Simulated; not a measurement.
# BaAs2Pd2 (P4/mmm): electron–phonon coupling and resistivity

The plan: relax BaAs2Pd2 (P4/mmm), check its phonons, and, if the lattice is stable, compute its Eliashberg function and ρ(T).

Main program and level: unnamed code; DFT PBEsol, scalar-relativistic, plane waves, PAW.

Experimental background.

For BaPd2As2 (PdAs flux-grown single crystal), “Superconducting and Normal State Properties of APd2As2 (A = Ca, Sr, Ba) Single Crystals” (2013, arxiv:1304.7148) gives, by low-temperature heat capacity: Sommerfeld coefficient γ (normal-state gamma per mol formula unit) 4.79 ± 0.02 mJ/(mol K²).

Report form: the programs' logs are mostly left out.

## Step 1: The starting structure

It takes space group P4/mmm (No. 123, tetragonal). The conventional cell has a = 4.376 Å, b = 4.376 Å, c = 5.785 Å, α = 90.00°, β = 90.00°, γ = 90.00°. Ba has 8 As at 3.48 Å and 8 Pd at 3.63 Å nearest. Nearest to As lie 4 Pd at 2.55 Å and 2 As at 2.60 to 3.19 Å and 4 Ba at 3.48 Å. Nearest to Pd lie 4 As at 2.55 Å and 4 Pd at 3.09 Å and 4 Ba at 3.63 Å. Farther neighbours are not listed.

## Step 2: Relaxing cell and atoms

The structure is brought to rest under this functional.

Contents of input.yaml:

```yaml
crystal:
  lattice:
    - [4.37614244, 0.0, 0.0]
    - [0.0, 4.37614244, 0.0]
    - [0.0, 0.0, 5.78547594]
  atoms:
    - { symbol: Ba, position: [0.0, 0.0, 0.0] }
    - { symbol: As, position: [0.5, 0.5, 0.72470684] }
    - { symbol: As, position: [0.5, 0.5, 0.27529316] }
    - { symbol: Pd, position: [0.5, 0.0, 0.5] }
    - { symbol: Pd, position: [0.0, 0.5, 0.5] }
kpoints:
  mp_grid: { grid: [6, 6, 4] }
hamiltonian:
  xc: pbesol
scf:
  occupations: { method: gaussian, width: 0.1 }
output:
  forces: true
  stress: true
  eigenvalues: true
relax:
  adjacent_minimum: "off"
  f_tol: 0.005
  max_steps: 80
  cell: { stress_tol: 0.05 }
```

Launch:

```
$ dft run input.yaml --threads 16 --pin off --max-ram 61440MiB --backend cuda --events-out ev --progress --plain --runs-dir out --max-vram 78GiB
```

Wall time 10 s (1 × NVIDIA GB200 with 16 threads of Arm Neoverse V2, shared host); peak memory 1.1 GiB; 16 s of CPU time.

Relaxation path:

| step | energy less that of the first step (eV) | largest force component (eV/Å) | pressure (GPa) | volume (Å³) |
| --- | --- | --- | --- | --- |
| 1 | 0.0000 | 0.4070 | -1.81 | 110.80 |
| 2 | -0.0619 | 0.1952 | 0.91 | 105.12 |
| 3 | -0.0658 | 0.0563 | 0.13 | 105.69 |
| 4 | -0.0667 | 0.0124 | -0.04 | 105.57 |
| 5 | -0.0679 | 0.0032 | -0.11 | 105.09 |
| 6 | -0.0680 | 0.0130 | 0.00 | 104.61 |
| 7 | -0.0681 | 0.0000 | 0.00 | 104.74 |
| 8 | -0.0671 | 0.0002 | 0.01 | 104.74 |

The log counts 1 steps on a newly chosen plane-wave basis, not all of them marked here; energy and pressure can jump at such steps.

The run keeps the 16 symmetry operations that it works with, so distortions that break them were not tested.

| conventional cell, symmetrised | before | after | change |
| --- | --- | --- | --- |
| a (Å) | 4.376 | 4.321 | -1.3 % |
| b (Å) | 4.376 | 4.321 | -1.3 % |
| c (Å) | 5.785 | 5.610 | -3.0 % |
| volume (Å³/atom) | 22.16 | 20.95 | -5.5 % |

The atoms that moved most (Å, as changes of fractional coordinates times the final cell):

| atom | dx | dy | dz | length |
| --- | --- | --- | --- | --- |
| As2 | 0.000 | 0.000 | 0.100 | 0.100 |
| As3 | 0.000 | 0.000 | -0.100 | 0.100 |

This step gave:

```yaml
pressure: 0.009521 GPa
volume_per_atom: 20.95 Å³/atom
metallic_on_mesh: yes
gap_on_the_k_mesh: 0 eV
```

The largest force is now 2.0e-4 eV/Å and the largest stress component 0.018 GPa.

## Step 3: Relaxing tightly for phonons

Phonons are second derivatives about the minimum, so the remaining forces must be small: the thresholds are tightened.

Contents of input.yaml:

```yaml
crystal:
  lattice:
    - [4.3209425467, 0.0, 0.0]
    - [0.0, 4.3209425467, 0.0]
    - [0.0, 0.0, 5.6100238636]
  atoms:
    - { symbol: Ba, position: [0.0, 0.0, 0.0] }
    - { symbol: As, position: [0.5, 0.5, 0.7424542992] }
    - { symbol: As, position: [0.5, 0.5, 0.2575457008] }
    - { symbol: Pd, position: [0.5, 0.0, 0.5] }
    - { symbol: Pd, position: [0.0, 0.5, 0.5] }
kpoints:
  mp_grid: { grid: [6, 6, 6] }
hamiltonian:
  xc: pbesol
scf:
  occupations: { method: methfessel_paxton, width: 0.2 }
output:
  forces: true
  stress: true
  eigenvalues: true
relax:
  adjacent_minimum: "off"
  f_tol: 0.001
  max_steps: 60
  cell: { stress_tol: 0.01 }
```

Elapsed: 7.2 s, on 1 × NVIDIA GB200 with 16 threads; peak memory 1.1 GiB; 16 s of CPU time.

Relaxation path:

| step | energy less that of the first step (eV) | largest force component (eV/Å) | pressure (GPa) | volume (Å³) |
| --- | --- | --- | --- | --- |
| 1 | 0.0000 | 0.0957 | 0.06 | 104.74 |
| 2 | -0.0011 | 0.0186 | -0.07 | 105.22 |
| 3 | -0.0013 | 0.0024 | 0.04 | 105.20 |
| 4 | -0.0014 | 0.0023 | -0.02 | 105.39 |
| 5 | -0.0014 | 0.0001 | 0.00 | 105.36 |
| 6 | -0.0015 | 0.0001 | 0.00 | 105.36 |

The log counts 1 steps on a newly chosen plane-wave basis, not all of them marked here; energy and pressure can jump at such steps.

| conventional cell, symmetrised | before | after | change |
| --- | --- | --- | --- |
| a (Å) | 4.321 | 4.324 | +0.1 % |
| b (Å) | 4.321 | 4.324 | +0.1 % |
| c (Å) | 5.610 | 5.636 | +0.5 % |
| volume (Å³/atom) | 20.95 | 21.07 | +0.6 % |

The atoms that moved most (Å, as changes of fractional coordinates times the final cell):

| atom | dx | dy | dz | length |
| --- | --- | --- | --- | --- |
| As2 | 0.000 | 0.000 | -0.017 | 0.017 |
| As3 | 0.000 | 0.000 | 0.017 | 0.017 |

This step gave:

| Quantity | Value |
| --- | --- |
| pressure | 1.78e-4 GPa |
| volume per atom | 21.07 Å³/atom |

The largest force is now 1.1e-4 eV/Å and the largest stress component 0.0012 GPa, small enough for phonons.

## Step 4: Resistivity: q 2×2×2, k 6×6×6, scattering 12×12×8

Phonons, couplings and the Boltzmann equation in one run.

Contents of input.yaml:

```yaml
crystal:
  lattice:
    - [4.3236967171, 0.0, 0.0]
    - [0.0, 4.3236967171, 0.0]
    - [0.0, 0.0, 5.6358188877]
  atoms:
    - { symbol: Ba, position: [0.0, 0.0, 0.0] }
    - { symbol: As, position: [0.5, 0.5, 0.7394792331] }
    - { symbol: As, position: [0.5, 0.5, 0.2605207669] }
    - { symbol: Pd, position: [0.5, 0.0, 0.5] }
    - { symbol: Pd, position: [0.0, 0.5, 0.5] }
kpoints:
  mp_grid: { grid: [6, 6, 6] }
hamiltonian:
  xc: pbesol
scf:
  occupations: { method: methfessel_paxton, width: 0.2 }
output:
  eigenvalues: true
phonons:
  method: dfpt
  qmesh: [2, 2, 2]
  temperatures: { t_max: 1000, t_step: 50 }
  qpath:
    path:
      - [[0.0, 0.0, 0.0], [0.0, 0.5, 0.0], [0.5, 0.5, 0.0], [0.0, 0.0, 0.0], [0.0, 0.0, 0.5], [0.0, 0.5, 0.5], [0.5, 0.5, 0.5], [0.0, 0.0, 0.5]]
      - [[0.0, 0.5, 0.0], [0.0, 0.5, 0.5]]
    npoints: 6
  electrical_resistivity:
    mesh: [12, 12, 8]
    temperatures: [20.0, 50.0, 80.0, 100.0, 150.0, 200.0, 273.0, 300.0, 400.0, 500.0, 600.0, 800.0]
  superconductivity: { mesh: [12, 12, 8] }
```

It took 42 s on 1 × NVIDIA GB200 with 16 threads; peak memory 3.5 GiB; 4.7 min of CPU time.

This step gave:

```yaml
zero_point_energy: 0.1121 eV/cell
share_of_imaginary_modes_in_the_plain_interpolation_between_solved_wavevectors: 0
highest_frequency_solved_or_plainly_interpolated: 232.1 cm⁻¹
debye_temperature_second_moment: 246 K
resistivity_at_300_k: 54.94 μΩ cm, mean of the axes
coupling_constant_lambda: 0.6985
density_of_states_at_the_fermi_level: 0.7896 states/eV a spin and cell
log_mean_phonon_energy_omega_log: 9.116 meV
transport_coupling_constant_lambda_tr: 0.6064, 0.6064, 0.6282 (xx, yy, zz)
drude_plasma_energy: 4.503, 4.503, 2.747 eV (xx, yy, zz)
resistivity_times_mean_free_path: 17.02, 17.02, 48.35 × 10⁻¹⁶ Ω m² (xx, yy, zz)
second_moment_phonon_energy_omega: 12.00 meV
```

The Eliashberg function α²F has structure finer than the step of the table below, so its rows give means over 1 meV, whole bins alone (the curve runs from 0.112 to 28.6 meV). Peaks (meV: height): α²F 5.7: 0.417, 8.2: 0.364, 10.0: 0.296, 12.9: 0.154, 19.0: 0.337, 20.5: 0.396, 27.3: 0.159; α²F tr 5.7: 0.316, 8.2: 0.373, 9.5: 0.248, 19.6: 0.232, 20.5: 0.4, 21.4: 0.291, 27.5: 0.153.

The Eliashberg function α²F by phonon energy; means over each step:

| phonon energy (meV) | α²F | α²F tr |
| --- | --- | --- |
| 1 | 9.7e-5 | 1.7e-5 |
| 2 | 0.00148 | 5.2e-4 |
| 3 | 0.00483 | 0.00191 |
| 4 | 0.0161 | 0.00852 |
| 5 | 0.221 | 0.131 |
| 6 | 0.367 | 0.290 |
| 7 | 0.246 | 0.277 |
| 8 | 0.271 | 0.302 |
| 9 | 0.226 | 0.194 |
| 10 | 0.260 | 0.226 |
| 11 | 0.218 | 0.189 |
| 12 | 0.124 | 0.0896 |
| 13 | 0.118 | 0.106 |
| 14 | 0.0687 | 0.0654 |
| 15 | 0.0969 | 0.0946 |
| 16 | 0.0794 | 0.0880 |
| 17 | 0.0523 | 0.0406 |
| 18 | 0.0342 | 0.0263 |
| 19 | 0.225 | 0.152 |
| 20 | 0.228 | 0.189 |
| 21 | 0.229 | 0.276 |
| 22 | 0.118 | 0.166 |
| 23 | 0.0973 | 0.0700 |
| 24 | 0.0564 | 0.0465 |
| 25 | 0.0350 | 0.0394 |
| 26 | 0.0524 | 0.0496 |
| 27 | 0.122 | 0.107 |
| 28 | 0.0882 | 0.121 |

By its own test the run is not converged in the mesh. λ = 0.699 and 54.9 μΩ cm at 300 K. The run's own test puts 57 % between its two finest meshes on the component of the resistivity at 300 K that moves most, so it is not converged.

(Continued in part 2 of 2.)

[Logs are printed without paths, hosts, clocks, repeated set-up lines and the standing remarks that a program may print on its own settings, such as how far it seeks lower states.]

[Hosts, paths, dates, database ids (printed as entryN), source tags and the programs' standing remarks are cut or masked in the printed files.]
